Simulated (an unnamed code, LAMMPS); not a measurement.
**What do other settings change for amorphous poly(propylene oxide) (as short chains C35O12H72) at 380 K (238 atoms)?**

Density of this cell: 0.936 g/cm³. The cell holds 238 atoms: 70 C, 24 O and 144 H. Its edges and angles: a = 13.445 Å, b = 13.445 Å, c = 13.445 Å, α = 90.0°, β = 90.0°, γ = 90.0°. 2 poly(propylene oxide) chains of 11 units with methyl end groups placed at random, at 0.936 g/cm³; overlaps pushed apart, then 20 ps at 800 K with MMFF94 bonds, angles, torsions, charges and radii (Halgren, J. Comput. Chem. 17, 490 (1996)) in harmonic and 12-6 forms. Snapshot after 30 ps at 380 K and fixed volume.

Geometry: as in the input.

Reference run: Kohn-Sham DFT, PBE+D3(BJ), PAW (set soft_2), plane waves (unnamed code), cutoff 750 eV, Γ point, fermi-dirac smearing of 0.025 eV.

* r.m.s. force component: 0.9527 eV/Å
* gap (highest filled to lowest empty level): 4.37 eV
* SCF cycles: 10
* time: 30 s on 8 threads of Arm Neoverse V2, shared host

**Question.** The same geometry is run again with each of these changes. How far do the results move, and how long does each run take?
- support functions medium
- support functions low
- support functions high
- support functions medium, density matrix cut at 8 Å
- support functions medium, density matrix cut at 10 Å
- support functions medium, density matrix cut at 12 Å
- support functions medium, density matrix cut at 15 Å
- support functions medium, density matrix cut at 20 Å

Each row is set against the run with plane waves at 750 eV (Kohn-Sham DFT, PBE+D3(BJ), PAW (set soft_2), plane waves; r.m.s. force component 0.953 eV/Å). Energies are set beside the reference only for runs with its functional, potentials and electron count. Times are for 8 threads of Arm Neoverse V2, shared host.

```tsv
run	Δ force, r.m.s. (meV/Å)	share of r.m.s. force (%)	Δ energy (meV/atom)	Δ gap (eV)	cycles	time	host memory (GiB)
reference	-	-	-	-	10	30 s	7.2
support functions medium	0.461	0.0484	-0.448	-3.0e-4	13	1.9 min	7.1
support functions low	0.509	0.0534	-0.435	-6.0e-4	12	60 s	4.9
support functions high	0.372	0.0391	-0.466	1.0e-4	17	5.3 min	12
support functions medium, density matrix cut at 8 Å	0.483	0.0507	-0.449	-	13	1.8 min	6.9
support functions medium, density matrix cut at 10 Å	0.483	0.0507	-0.449	-	13	1.8 min	6.9
support functions medium, density matrix cut at 12 Å	0.483	0.0507	-0.449	-	13	1.8 min	6.9
support functions medium, density matrix cut at 15 Å	0.483	0.0507	-0.449	-	13	1.8 min	6.9
support functions medium, density matrix cut at 20 Å	0.483	0.0507	-0.449	-	13	1.8 min	6.9
```

Among numerical settings the force difference runs from 0.37 meV/Å (support functions high) to 0.51 meV/Å (support functions low). At 238 atoms the fastest of the runs at a preset level, support functions low, takes 2.0 times the time of plane waves, in 12 SCF cycles against 10. Differences between support functions and plane waves include what basis error the plane-wave run still has. As the density matrix cut goes from 8 to 20 Å, the force difference goes from 0.48 to 0.48 meV/Å, and the time from 1.8 min to 1.8 min. 

[Logs are printed without paths, hosts, clocks, repeated set-up lines and the standing remarks that a program may print on its own settings, such as how far it seeks lower states.]

[Hosts, paths, dates, database ids (printed as entryN), source tags and the programs' standing remarks are cut or masked in the printed files.]

[The MMFF94 radii named for the starting cell were scaled by 0.96; in molecules described by MMFF94, hydrogen bound to N, O or S took a small fixed 12-6 site in their place.]
